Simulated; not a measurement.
# What other settings do to the phonons of CdS (Fm-3m)

Which inputs matter for the phonons of CdS (Fm-3m), and which break the run?

Calculated with an electronic-structure code; DFT LDA, scalar-relativistic, plane waves, PAW; PAW set soft_1.

This is a report of a sequence of runs, with most program output left out.

## Step 1: Starting point

Symmetry: Fm-3m, No. 225, cubic system. Conventional cell: a = 5.340 Å, b = 5.340 Å, c = 5.340 Å, α = 90.00°, β = 90.00°, γ = 90.00°. Cd has 6 S at 2.67 Å nearest. Nearest to S lie 6 Cd at 2.67 Å. Farther neighbours and most contacts between anions are not listed.

## Step 2: Linear response at the zone centre

The cell comes from relaxations at this level that are not shown. The zone centre comes first: it holds the modes that light can see, as far as symmetry allows. No field response is asked, since the mesh shows no gap.

File input.yaml:

```yaml
crystal:
  lattice:
    - [0.0, 2.6698506594, 2.6698506594]
    - [2.6698506594, 0.0, 2.6698506594]
    - [2.6698506594, 2.6698506594, 0.0]
  atoms:
    - { symbol: Cd, position: [0.0, 0.0, 0.0] }
    - { symbol: S, position: [0.5, 0.5, 0.5] }
kpoints:
  mp_grid: { grid: [16, 16, 16] }
hamiltonian:
  xc: lda
  pseudopotentials: { kind: paw, paw: { folder: soft_1 }, xc_functional: pbe }
scf:
  occupations: { method: methfessel_paxton, width: 0.2 }
output:
  eigenvalues: true
phonons:
  method: dfpt
```

Started as:

```console
$ dft run input.yaml --threads 4 --pin off --max-ram 10240MiB --backend cpu --events-out ev --progress --plain --runs-dir out
```

Run time: 13 s. Hardware: 4 threads of Arm Neoverse V2, shared host; peak memory 0.8 GiB.

This step gave:

* volume per atom: 19.03 Å³
* gap on the k-mesh: 0 eV
* sum-rule residual before enforcement: 9.76e-5 eV/Å²
* point group: m-3m
* highest optical mode at the zone centre (no LO-TO term): 151.8 cm⁻¹
* lowest optical zone-centre mode: 151.8 cm⁻¹

Patterns of degenerate modes are one choice out of their space. The modes at Γ (shares of kinetic energy by element, %):

| mode | frequency (cm⁻¹) | symmetry | Cd % | S % |
| --- | --- | --- | --- | --- |
| 1 | 0.0 | acoustic | 78 | 22 |
| 2 | 0.0 | acoustic | 78 | 22 |
| 3 | 0.0 | acoustic | 78 | 22 |
| 4 | 151.8 | T1u | 22 | 78 |
| 5 | 151.8 | T1u | 22 | 78 |
| 6 | 151.8 | T1u | 22 | 78 |

Displacements in mode 4 (151.8 cm⁻¹), the largest set to 1:
```
Cd1  0.00  0.00 -0.29
S2   0.00  0.00  1.00
```

Before it was imposed, the acoustic sum rule was missed by 9.8e-5 eV/Å². Small misses are needed for a sound result but don't prove that mesh and cutoff are converged. The lowest optical mode is real, 152 cm⁻¹.

## Step 3: The dispersion

Stability and thermal properties need the whole zone. Linear response on a 4×4×4 q mesh gives force constants as far as a supercell of that size would.

Changes to input.yaml since step 2:

```diff
@@ -19 +19,8 @@
   method: dfpt
+  qmesh: [4, 4, 4]
+  temperatures: { t_max: 1000, t_step: 50 }
+  qpath:
+    path:
+      - [[0.0, 0.0, 0.0], [0.5, 0.0, 0.5], [0.625, 0.25, 0.625]]
+      - [[0.375, 0.375, 0.75], [0.0, 0.0, 0.0], [0.5, 0.5, 0.5], [0.5, 0.25, 0.75], [0.5, 0.0, 0.5]]
+    npoints: 10
```

Wall time 7.3 min (4 threads); peak memory 5.3 GiB; 28 min of CPU time.

This step gave:

| Quantity | Value |
| --- | --- |
| sum-rule residual before enforcement | 1.01e-4 eV/Å² |
| lowest frequency on the path | -71.71 cm⁻¹ |
| highest frequency on the path or at a solved wavevector | 286.4 cm⁻¹ |
| lowest mode on the q mesh (acoustic modes at Γ apart) | -71.71 cm⁻¹ |

Frequencies (cm⁻¹) solved at each irreducible wavevector; negative means imaginary. Frequencies by wavevector, by row:

| q in reciprocal lattice units | star | mode 1 | mode 2 | mode 3 | mode 4 | mode 5 | mode 6 |
| --- | --- | --- | --- | --- | --- | --- | --- |
| 0 0 0 | 1 | 0 | 0 | 0 | 151.8 | 151.8 | 151.8 |
| 0 0 0.25 | 8 | 62.2 | 62.2 | 113.4 | 132.5 | 132.5 | 272.4 |
| 0 0 -0.5 | 4 | -71.7 | -71.7 | 94.3 | 94.3 | 157.8 | 277.8 |
| 0 0.25 0.25 | 6 | 48.9 | 48.9 | 115.6 | 186.5 | 186.5 | 244.2 |
| 0 0.25 -0.5 | 24 | 73.9 | 86.8 | 117 | 163.6 | 196.7 | 266.4 |
| 0 0.25 -0.25 | 12 | 37.4 | 69.5 | 93.7 | 132.8 | 221.2 | 259.8 |
| 0 -0.5 -0.5 | 3 | 56.1 | 56.1 | 85.9 | 208.5 | 208.5 | 263.3 |
| 0.25 -0.5 -0.25 | 6 | 77.2 | 77.2 | 110 | 210.8 | 240.7 | 240.7 |

Symmetry leaves 8 wavevectors to solve. The lowest mode among them, the acoustic zeros apart, lies at q = (0, 0, -0.5) and is imaginary, 71.7i cm⁻¹, so the energy falls along it.

## Step 4: Test: fixed occupations

The change under test: fixed occupations. Fixed occupations suit insulators. Against the base run the input also has a 2×2×2 q mesh and a cap on SCF iterations.

Changes to input.yaml since step 3:

```diff
@@ -14,3 +14,4 @@
 scf:
-  occupations: { method: methfessel_paxton, width: 0.2 }
+  occupations: { method: fixed }
+  max_iter: 70
 output:
@@ -19,3 +20,3 @@
   method: dfpt
-  qmesh: [4, 4, 4]
+  qmesh: [2, 2, 2]
   temperatures: { t_max: 1000, t_step: 50 }
```

It took 56 s on 4 threads; peak memory 1.5 GiB.

The run ended with an error after its SCF cycle had converged; no result of it is taken.

The fault put into the input: fixed occupations on a metal.

## Step 5: Test: Fermi-Dirac smearing 0.025 eV

The change under test: Fermi-Dirac smearing 0.025 eV. Smearing changes how the states near the Fermi level or the gap screen a displacement. Against the base run the input also has a 2×2×2 q mesh.

Changes to input.yaml since step 4:

```diff
@@ -14,4 +14,3 @@
 scf:
-  occupations: { method: fixed }
-  max_iter: 70
+  occupations: { method: fermi_dirac, width: 0.025 }
 output:
```

The job ended after 64 s (4 threads; peak memory 1.7 GiB).

Numbers from this step:

```yaml
sum_rule_residual_before_enforcement: 1.15e-4 eV/Å²
lowest_frequency_on_the_path: -71.81 cm⁻¹
highest_frequency_on_the_path_or_at_a_solved_wavevector: 277.8 cm⁻¹
highest_optical_mode_at_the_zone_centre_no_lo_to_term: 151.5 cm⁻¹
lowest_optical_zone_centre_mode: 151.5 cm⁻¹
lowest_mode_on_the_q_mesh_acoustic_modes_at_gamma_apart: -71.81 cm⁻¹
```

Frequencies (cm⁻¹) solved at each irreducible wavevector; negative means imaginary. Frequencies by wavevector, by row:

| q in reciprocal lattice units | star | mode 1 | mode 2 | mode 3 | mode 4 | mode 5 | mode 6 |
| --- | --- | --- | --- | --- | --- | --- | --- |
| 0 0 0 | 1 | 0 | 0 | 0 | 151.5 | 151.5 | 151.5 |
| 0 0 -0.5 | 4 | -71.8 | -71.8 | 94.2 | 94.2 | 157.6 | 277.8 |
| 0 -0.5 -0.5 | 3 | 56.1 | 56.1 | 85.8 | 208.5 | 208.5 | 263.3 |

Patterns of degenerate modes are one choice out of their space. The modes at Γ (shares of kinetic energy by element, %):

| mode | frequency (cm⁻¹) | symmetry | Cd % | S % |
| --- | --- | --- | --- | --- |
| 1 | 0.0 | acoustic | 78 | 22 |
| 2 | 0.0 | acoustic | 78 | 22 |
| 3 | 0.0 | acoustic | 78 | 22 |
| 4 | 151.5 | T1u | 22 | 78 |
| 5 | 151.5 | T1u | 22 | 78 |
| 6 | 151.5 | T1u | 22 | 78 |

With Fermi-Dirac smearing 0.025 eV the modes at Γ move by up to 0.3 cm⁻¹.

## Step 6: Test: listed wavevectors

The change under test: listed wavevectors. Wavevectors can be solved one by one, with no interpolation.

input.yaml, the sections that differ from step 5:

```yaml
scf:
  occupations: { method: methfessel_paxton, width: 0.2 }
phonons:
  method: dfpt
  qpoints: [[0.5, 0, 0], [0.5, 0.5, 0], [0.25, 0, 0]]
# crystal, kpoints, hamiltonian, output: as in step 5
```

It took 2 min on 4 threads; peak memory 3 GiB; 7.7 min of CPU time.

This step gave:

* sum-rule residual before enforcement: 1.01e-4 eV/Å²
* highest optical mode at the zone centre (no LO-TO term): 151.8 cm⁻¹
* lowest optical zone-centre mode: 151.8 cm⁻¹

Frequencies (cm⁻¹) solved at each listed wavevector; negative means imaginary. Points related by symmetry give equal rows. Frequencies by wavevector, by row:

| q in reciprocal lattice units | mode 1 | mode 2 | mode 3 | mode 4 | mode 5 | mode 6 |
| --- | --- | --- | --- | --- | --- | --- |
| 0.5 0 0 | -71.7 | -71.7 | 94.3 | 94.3 | 157.8 | 277.8 |
| 0.5 0.5 0 | 56.1 | 56.1 | 85.9 | 208.5 | 208.5 | 263.3 |
| 0.25 0 0 | 62.2 | 62.2 | 113.4 | 132.5 | 132.5 | 272.4 |

Patterns of degenerate modes are one choice out of their space. Modes at Γ, with each element's share of the kinetic energy:

(Unchanged from step 2.)

Solved one by one, the lowest modes are -71.7 cm⁻¹ at q = (0.5, 0, 0), 56.1 cm⁻¹ at q = (0.5, 0.5, 0) and 62.2 cm⁻¹ at q = (0.25, 0, 0).

## Step 7: Test: shifted k mesh

The change under test: shifted k mesh. A shifted mesh samples other points and can lower the symmetry. Against the base run the input also has a 2×2×2 q mesh.

input.yaml, the sections that differ from step 6:

```yaml
kpoints:
  mp_grid: { grid: [16, 16, 16], shift: [0.5, 0.5, 0.5] }
phonons:
  method: dfpt
  qmesh: [2, 2, 2]
  temperatures: { t_max: 1000, t_step: 50 }
  qpath:
    path:
      - [[0.0, 0.0, 0.0], [0.5, 0.0, 0.5], [0.625, 0.25, 0.625]]
      - [[0.375, 0.375, 0.75], [0.0, 0.0, 0.0], [0.5, 0.5, 0.5], [0.5, 0.25, 0.75], [0.5, 0.0, 0.5]]
    npoints: 10
# crystal, hamiltonian, scf, output: as in step 6
```

Elapsed: 3.6 min, on 4 threads; peak memory 2.9 GiB; 14 min of CPU time.

Numbers from this step:

| Quantity | Value |
| --- | --- |
| sum-rule residual before enforcement | 8.73e-5 eV/Å² |
| lowest frequency on the path | -72.61 cm⁻¹ |
| lowest mode on the q mesh (acoustic modes at Γ apart) | -72.61 cm⁻¹ |

Frequencies (cm⁻¹) solved at each irreducible wavevector; negative means imaginary. Frequencies by wavevector, by row:

| q in reciprocal lattice units | star | mode 1 | mode 2 | mode 3 | mode 4 | mode 5 | mode 6 |
| --- | --- | --- | --- | --- | --- | --- | --- |
| 0 0 0 | 1 | 0 | 0 | 0 | 151.8 | 151.8 | 151.8 |
| 0 0 -0.5 | 3 | -72.6 | -72.6 | 94.3 | 94.3 | 157.7 | 277.8 |
| 0 -0.5 -0.5 | 3 | 56.1 | 56.1 | 85.8 | 208.5 | 208.5 | 263.3 |
| -0.5 -0.5 -0.5 | 1 | -72.6 | -72.6 | 94.3 | 94.3 | 157.7 | 277.8 |

Patterns of degenerate modes are one choice out of their space. Modes at Γ, with each element's share of the kinetic energy:

(Unchanged from step 2.)

With shifted k mesh the modes at Γ move by less than 0.1 cm⁻¹.

## Step 8: What came out

| Property | Result |
| --- | --- |
| highest optical mode at the zone centre (no LO-TO term), base | 152 cm⁻¹ |
| lowest optical zone-centre mode, base | 152 cm⁻¹ |
| highest optical mode at the zone centre (no LO-TO term), Fermi-Dirac smearing 0.025 eV | 152 cm⁻¹ |
| lowest optical zone-centre mode, Fermi-Dirac smearing 0.025 eV | 152 cm⁻¹ |
| highest optical mode at the zone centre (no LO-TO term), listed wavevectors | 152 cm⁻¹ |
| lowest optical zone-centre mode, listed wavevectors | 152 cm⁻¹ |
| highest optical mode at the zone centre (no LO-TO term), shifted k mesh | 152 cm⁻¹ |
| lowest optical zone-centre mode, shifted k mesh | 152 cm⁻¹ |

In words: With fixed occupations the run ended with an error: fixed occupations on a metal. With Fermi-Dirac smearing 0.025 eV the modes at Γ move by up to 0.3 cm⁻¹. Solved one by one, the lowest modes are -71.7 cm⁻¹ at q = (0.5, 0, 0), 56.1 cm⁻¹ at q = (0.5, 0.5, 0) and 62.2 cm⁻¹ at q = (0.25, 0, 0). With shifted k mesh the modes at Γ move by less than 0.1 cm⁻¹. The base run itself has imaginary modes: it ran to its end, but the structure is not a minimum. With no gap, or one that is small against the smearing, the frequencies hang on the k mesh and the smearing, most of all near Kohn anomalies. A semilocal functional can close a gap that the real compound would have, so the metallic treatment may be an artefact of the level. The PAW files were made for PBE and serve the other functionals too. These are harmonic frequencies at zero temperature: anharmonic shifts, linewidths and thermal expansion are left out.

[Logs are printed without paths, hosts, clocks, repeated set-up lines and the standing remarks that a program may print on its own settings, such as how far it seeks lower states.]

[Hosts, paths, dates, database ids (printed as entryN), source tags and the programs' standing remarks are cut or masked in the printed files.]
